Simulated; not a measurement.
# Sb_F (−1) in a 72-atom cell of MgF2 (P4_2/mnm), part 2 of 2

Aim: the structure, spin and electronic states of Sb_F in MgF2 (P4_2/mnm) with charge −1. The model is a cell of 72 host atoms with 1 F taken out and 1 Sb put in.

Plane-wave PAW DFT, PBEsol; relaxation and single points of a defect supercell at fixed charge in a uniform background.

So far: Set-up; Relaxation, PBEsol.

### Step 3. Levels and charges at this geometry

Level of this step: plane-wave PAW DFT, PBEsol; single point of a charged defect supercell on the structure relaxed with PBEsol; PAW set soft_1.

The relaxed structure is kept and the sampling changed to a 2×2×2 shifted mesh. This run also reports how far each state near the gap is spread, and the spin density at the nuclei.

The sampling is now a 2×2×2 shifted mesh.

qm1_M1.point/input.yaml

```yaml
crystal:
  checkpoint: "../qm1_M1.relax.run"
  host: checkpoint
total_charge: -1
basis:
  ecutwfc: 420
  xc_grid: 2
hamiltonian:
  xc: pbesol
  pseudopotentials: { kind: paw, paw: { folder: soft_1 }, xc_functional: pbe }
kpoints:
  mp_grid: { grid: [2, 2, 2], shift: [0.5, 0.5, 0.5] }
magnetization:
  spin_polarized: true
  initial_magnetization: 1
  spin_locking: { lock_magnetization: hard }
scf:
  occupations: { method: fermi_dirac, width: 0.01 }
  max_iter: 100
output:
  forces: true
  eigenvalues: true
  charged_corrections:
    epsilon: [2.03, 2.03, 2.06]
    static_epsilon: [5.73, 5.73, 4.84]
    defect_position: [0.401731, 0.598269, 0.5]
  eigenstates: { localisation: true }
  populations: true
  efg: {}
checkpoint:
  read: "../qm1_M1.relax.run"
  write: "../qm1_M1.point.run"
  compress: false
  write_wavefunctions: false
  write_every: 100000
```

The run is started by

```sh
$ dft run input.yaml --threads 4 --pin off --max-ram 15073MiB --backend cpu --events-out ev --progress --plain --runs-dir out
```

Numbers of over 12 decimals in the logs are rounded to 6 here.

Output:

```text
[...]
crystal.checkpoint: the structure is that of <dir>, a `relax` run, at its step 17: its result, under pbesol at a charge of -1 e; 72 atoms read, 0 with a starting moment; crystal.structure_sha256 for this input is
Sb: output.efg is read without spin–orbit coupling, which moves field gradients at and beside such atoms by some per cent and up to a factor of two; PAW files take it under magnetization.noncollinear and magnetization.spin_orbit
[...]
Crystal: 72 atoms, lattice volume = 791.292 Å³
Basis set: ecut = 420 eV, 15483 PW (Γ), exchange–correlation on 128×128×128 points (8 copies of the dense FFT grid, shifted against one another)
Bands: 365, of which v1, the nominal top of the filled ones, is band 293 counted from 1 (292 counted from 0)
Symmetry: 1 space group operations
[...]
k-points: 4 of 8 (time reversal used)
[...]
Stability of the state it starts from, as read at its close in the collinear treatment: not read negative (Ritz values of 1 − χ₀K, real part plus size of imaginary part, from 1.1 to 2.0, by its mixing steps under no symmetry); [...]
Starting moments: Σ|m| = 1 μB on 72 of 72 sites; this step starts from the density that it was given
[...]
iter 1 solved again at ethr=6.73e-8 eV; its pass at ethr=3.10e-3 eV (dr2=3.94e-4 eV) is discarded
[...]
SCF iter   5: F=-90022.417114 eV  HF=-90022.417114 eV  |F-HF|=7.09e-9  |Δ(HF+E_count)|=   9.37e-9  Δρ=7.81e-7 (↑7.20e-7 ↓7.81e-7)  dr2=1.21e-8  dr2_m=1.79e-10  M=1.000 μB ∫|m|=1.081 μB  ethr=1.71e-11  ⟨swp⟩=8.5  Hψ=12214  notcnv=0
SCF 1 converged in 5 iterations: F = -90022.417114 eV  dr2 = 1.21e-8
[...]
SCF converged after 5 iterations
Magnetization: 1.0000 μB (293.0000 up, 292.0000 down)
Absolute magnetization: 1.0789 μB (∫|ρ↑−ρ↓|, with the PAW one-centre terms)
[...]
Per-site moments (μB) at R_I (Å): [(9.648308291114633e-6, 0.803567), (1.2521671203552966e-5, 0.803430), (0.00040778, 0.821793), [... 69 left out ...]
Free energy (F): -90022.417114 eV
[...]
Internal energy: -90022.417114 eV  (E = F + TS)
E sigma→0 (E₀):  -90022.417114 eV
Fermi energy:    7.555317 (↑ 8.658579, ↓ 7.555315) eV
[...]
--- Forces (eV/Å), atoms counted from 1 ---
  atom   1  Mg    -0.00129239    -0.00025614    -0.00047877
  atom   2  Mg    -0.00066337     0.00068329     0.00017286
  [... 6 atoms left out ...]
  atom   9  F     -0.00001289     0.00156613     0.00027665
  [... 5 atoms left out ...]
  atom  15  F      0.00017185    -0.00072179     0.00000122
  [... 6 atoms left out ...]
  atom  22  F     -0.00046900     0.00016834     0.00227535
  [... 2 atoms left out ...]
  atom  25  Mg    -0.00225276    -0.00064858     0.00022956
  [... 2 atoms left out ...]
  atom  28  Sb     0.00279718    -0.00033977    -0.00179182
  [... 5 atoms left out ...]
  atom  34  F      0.00066721     0.00050347     0.00065745
  [... 13 atoms left out ...]
  atom  48  F     -0.00066153     0.00095496    -0.00032527
  [... 13 atoms left out ...]
  atom  62  Mg     0.00345844    -0.00101131     0.00039323
  [... 2 atoms left out ...]
  atom  65  F     -0.00173792    -0.00199389     0.00078329
  [... 2 atoms left out ...]
  atom  68  Mg    -0.00172467    -0.00061060    -0.00012000
  [... 4 atoms left out ...]
  max |Σ_I F_I| component: 4.21e-5 eV/Å
--- PAW observables at the nuclei: V_zz in 10²¹ V/m², potentials from the cell's mean, atoms counted from 1 ---
  [... 16 lines on atoms farther from the defect left out ...]
  atom   9  F  V_zz =    -5.030969   η = 0.3089   by run symmetry: allowed
            electrostatic potential = -735.997236 V   contact ρ = 3114.903684 e/Å³   contact ρ_s (e/Å³): all electrons +0.009035, valence +0.011198
  [... 10 lines on atoms farther from the defect left out ...]
  atom  15  F  V_zz =    -5.042892   η = 0.3186   by run symmetry: allowed
[...]
atom  22  F  V_zz =    -4.925322   η = 0.5034   by run symmetry: allowed
[...]
atom  25  Mg V_zz =    +1.176431   η = 0.1467   by run symmetry: allowed
[...]
atom  28  Sb V_zz =   +62.965067   η = 0.1748   by run symmetry: allowed
[...]
atom  34  F  V_zz =    -4.992271   η = 0.5037   by run symmetry: allowed
[...]
atom  48  F  V_zz =    -4.839521   η = 0.1068   by run symmetry: allowed
[...]
atom  62  Mg V_zz =    -0.780892   η = 0.4970   by run symmetry: allowed
[...]
atom  65  F  V_zz =    -4.435312   η = 0.4014   by run symmetry: allowed
[...]
atom  68  Mg V_zz =    -0.756569   η = 0.5878   by run symmetry: allowed
[...]
F Makov-Payne    = n/a  (the rows are of the electrons' constant alone; dft place-levels tells what screens the charge)
[...]
--- Band table (eV; the first three rows and the last of 8) ---
[...]
[... further k-points left out ...]
--- Löwdin populations: 72 sites ---
  site symbol       q [e]    m [muB]
     0     Mg      8.3479     0.0001
     1     Mg      8.3469     0.0001
  [... 6 atoms left out ...]
     8      F      7.7787     0.0011
  [... 5 atoms left out ...]
    14      F      7.7785     0.0016
  [... 6 atoms left out ...]
    21      F      7.7740     0.0132
  [... 2 atoms left out ...]
    24     Mg      8.4498    -0.0053
  [... 2 atoms left out ...]
    27     Sb     16.2015     0.8116
  [... 5 atoms left out ...]
    33      F      7.7726     0.0154
  [... 13 atoms left out ...]
    47      F      7.7809     0.0008
  [... 13 atoms left out ...]
    61     Mg      8.4272     0.0149
  [... 2 atoms left out ...]
    64      F      7.7728     0.0093
  [... 2 atoms left out ...]
    67     Mg      8.4242     0.0200
  [... 4 atoms left out ...]
  spilling = 0.004446 (of n_electrons = 585.000000)
```

The job ended after 2.6 min (4 threads of Intel Xeon Platinum 8175M at 2.50GHz (Skylake/Cascade Lake), shared host; peak memory 5.5 GiB; 9.8 min of CPU time).

Under PBEsol at a 2×2×2 shifted mesh the largest force component on this structure is 0.00 eV/Å.

States next to the filling edge at the first k-point, on the run's own zero (eigenstates.tsv). The participation number counts the atoms that a state is spread over, of 72; bands count from 0.

| spin | band | energy (eV) | occupation | participation | largest share on | share |
| --- | --- | --- | --- | --- | --- | --- |
| down | 286 | 2.808 | 1.00 | 3.5 | F27 | 0.50 |
| down | 287 | 2.863 | 1.00 | 4.2 | F33 | 0.41 |
| down | 288 | 2.971 | 1.00 | 4.2 | F27 | 0.36 |
| down | 289 | 3.132 | 1.00 | 4.2 | F33 | 0.43 |
| down | 290 | 6.911 | 1.00 | 3.8 | Sb28 | 0.48 |
| down | 291 | 7.149 | 1.00 | 4.1 | Sb28 | 0.46 |
| down | 292 | 7.962 | 0.00 | 3.7 | Sb28 | 0.50 |
| down | 293 | 10.280 | 0.00 | 65.0 | F12 | 0.03 |
| down | 294 | 11.393 | 0.00 | 51.0 | F12 | 0.04 |
| down | 295 | 11.461 | 0.00 | 58.1 | F15 | 0.03 |
| down | 296 | 11.611 | 0.00 | 56.8 | F51 | 0.04 |
| up | 287 | 2.818 | 1.00 | 4.8 | F27 | 0.32 |
| up | 288 | 2.917 | 1.00 | 4.4 | F27 | 0.35 |
| up | 289 | 3.049 | 1.00 | 3.8 | F33 | 0.47 |
| up | 290 | 6.726 | 1.00 | 3.8 | Sb28 | 0.49 |
| up | 291 | 6.954 | 1.00 | 4.1 | Sb28 | 0.46 |
| up | 292 | 7.070 | 1.00 | 3.5 | Sb28 | 0.52 |
| up | 293 | 10.263 | 0.00 | 65.5 | F12 | 0.03 |
| up | 294 | 11.375 | 0.00 | 50.3 | F12 | 0.04 |
| up | 295 | 11.442 | 0.00 | 58.1 | F64 | 0.03 |
| up | 296 | 11.585 | 0.00 | 56.9 | F51 | 0.04 |
| up | 297 | 12.191 | 0.00 | 47.7 | Sb28 | 0.05 |

Under PBEsol at the first k-point of a 2×2×2 shifted mesh, the highest filled state is spin down, spread over 4 of 72 atoms, and the lowest empty one, 0.81 eV above it, is spin down, spread over 4 of 72 atoms.

Löwdin populations of the atoms near the centre, and their excess over far atoms of the same element, which can also hold differences between inequivalent host sites (the log counts sites from 0):

| atom | distance from the centre (Å) | electrons | excess |
| --- | --- | --- | --- |
| Sb28 | 1.07 | 16.201 | - |
| Mg62 | 2.12 | 8.427 | 0.079 |
| Mg68 | 2.14 | 8.424 | 0.076 |
| Mg25 | 2.65 | 8.450 | 0.102 |
| F48 | 2.70 | 7.781 | 0.003 |
| F15 | 2.83 | 7.778 | 0.001 |
| F9 | 2.83 | 7.779 | 0.001 |
| F22 | 3.06 | 7.774 | -0.004 |

The largest moments in the atoms' spheres: Sb28 0.26, F27 0.03, F33 0.03, F34 0.02, F22 0.02, F71 0.01 μB.

Contact couplings A = (2/3) μ0 ge μB gN μN ρs / (2S h), for each element's most abundant magnetic isotope:

| atom | isotope | distance from the centre (Å) | contact spin density (e/Å³) | A (MHz) |
| --- | --- | --- | --- | --- |
| F34 | 19F | 3.06 | 0.425 | 264.9 |
| F22 | 19F | 3.06 | 0.366 | 228.0 |
| F27 | 19F | 3.47 | 0.355 | 221.5 |
| F33 | 19F | 3.54 | 0.250 | 155.8 |
| Sb28 | 121Sb | 1.07 | -0.799 | -127.4 |
| F71 | 19F | 3.11 | 0.163 | 101.9 |
| F65 | 19F | 3.10 | 0.154 | 95.9 |
| F35 | 19F | 3.13 | 0.0761 | 47.4 |
| F29 | 19F | 3.13 | 0.0738 | 46.0 |
| F66 | 19F | 3.95 | -0.0378 | -23.6 |

### Step 4. What came out

| Item | Value |
| --- | --- |
| charge | −1 |
| total moment | 1.00 μB, locked in the input |
| energy gained in the first finished relaxation of this state as set up | 10.38 eV, from the randomly displaced start |
| largest displacement from the ideal sites | 1.10 Å |
| neighbours of Sb28 | Mg 2.60, Mg 2.73, Mg 2.74, F 2.77, F 2.80, Mg 2.99, F 3.03 Å |
| move of Sb28 off its site | 1.06 Å |
| highest filled state at the first k-point | spin down, spread over 4 of 72 atoms |
| lowest empty state at the first k-point | 0.81 eV above it, spin down, spread over 4 of 72 atoms |
| largest contact hyperfine coupling | 265 MHz (19F, F34) |

**Reading.** At charge −1 the cell relaxes by 10.38 eV from its start (a figure that depends in part on that start) in its first finished relaxation; after the last one (PBEsol) atoms stand up to 1.10 Å from the ideal sites; at the first k-point the highest filled state is spread over 4 of 72 atoms and the lowest empty one lies 0.81 eV above it. The energy fell by 10.383 eV from the randomly displaced start; against the sites as typed, Mg25 ends farthest off, by 1.10 Å, once the mean shift is taken out. Sb28 ends 1.07 Å from where it was put, so the defect's name tells the start alone. Keep in mind: PBEsol makes the gap too small and tends to spread out bound carriers; spin–orbit coupling, which can matter with heavy atoms, is left out.

[Logs are printed without paths, hosts, clocks, repeated set-up lines and the standing remarks that a program may print on its own settings, such as how far it seeks lower states.]

[Hosts, paths, dates, database ids (printed as entryN), source tags and the programs' standing remarks are cut or masked in the printed files.]

[A defect's name tells the site on which it was built; relaxed atoms can leave that site.]

[For some hosts the program warned that the k-mesh of the response run may be too coarse for force constants and the static dielectric constant; such warnings are not shown here.]
